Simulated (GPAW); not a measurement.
An input for GPAW 26.7.0 (SnO (Romarchite)):

```python
import json
import numpy as np
from gpaw.mpi import world
from gpaw.response.g0w0 import G0W0

gw = G0W0('full.gpw',
    filename='gw',
    kpts=[0, 10],
    bands=(18, 22),
    ecut=65,
    nbands=83,
    integrate_gamma='WS',
    ppa=True)
gw.calculate()
res = {mode: {k: v for k, v in r.items() if k != 'sigma_eskwn'}
       for mode, r in gw.all_results.items()}

if world.rank == 0:
    with open('result.json', 'w') as f:
        json.dump(res, f, default=lambda x: x.tolist())
```

```sh
mpirun -n 4 gpaw python run.py
```

The stored states that it reads are on a 4×4×2 mesh. It takes space group P4/nmm (No. 129, tetragonal). The conventional cell has a = 3.799 Å, b = 3.799 Å, c = 4.841 Å, α = 90.00°, β = 90.00°, γ = 90.00°. Nearest to Sn lie 4 O at 2.22 Å. O has 4 Sn at 2.22 Å nearest. Farther neighbours and most contacts between anions are not listed.

Q: Estimate wall time and host memory on 4 MPI ranks of Arm Neoverse V1, shared host.

It took 30 s; on shared hardware allow 15 s to 59 s. Peak host memory was 1.2 GiB.

The screening grows as filled bands × empty bands × pairs of k points, times the square of the screening basis for the matrix.

[Paths, hosts, dates, memory and timing lines, banners, echoed tables and standing remarks are left out of the program output.]

[Logs are printed without paths, hosts, clocks, repeated set-up lines and the standing remarks that a program may print on its own settings, such as how far it seeks lower states.]

[Runs of the session that timed out or met a known fault of the program may be left out.]

[Hosts, paths, dates, database ids (printed as entryN), source tags and the programs' standing remarks are cut or masked in the printed files.]
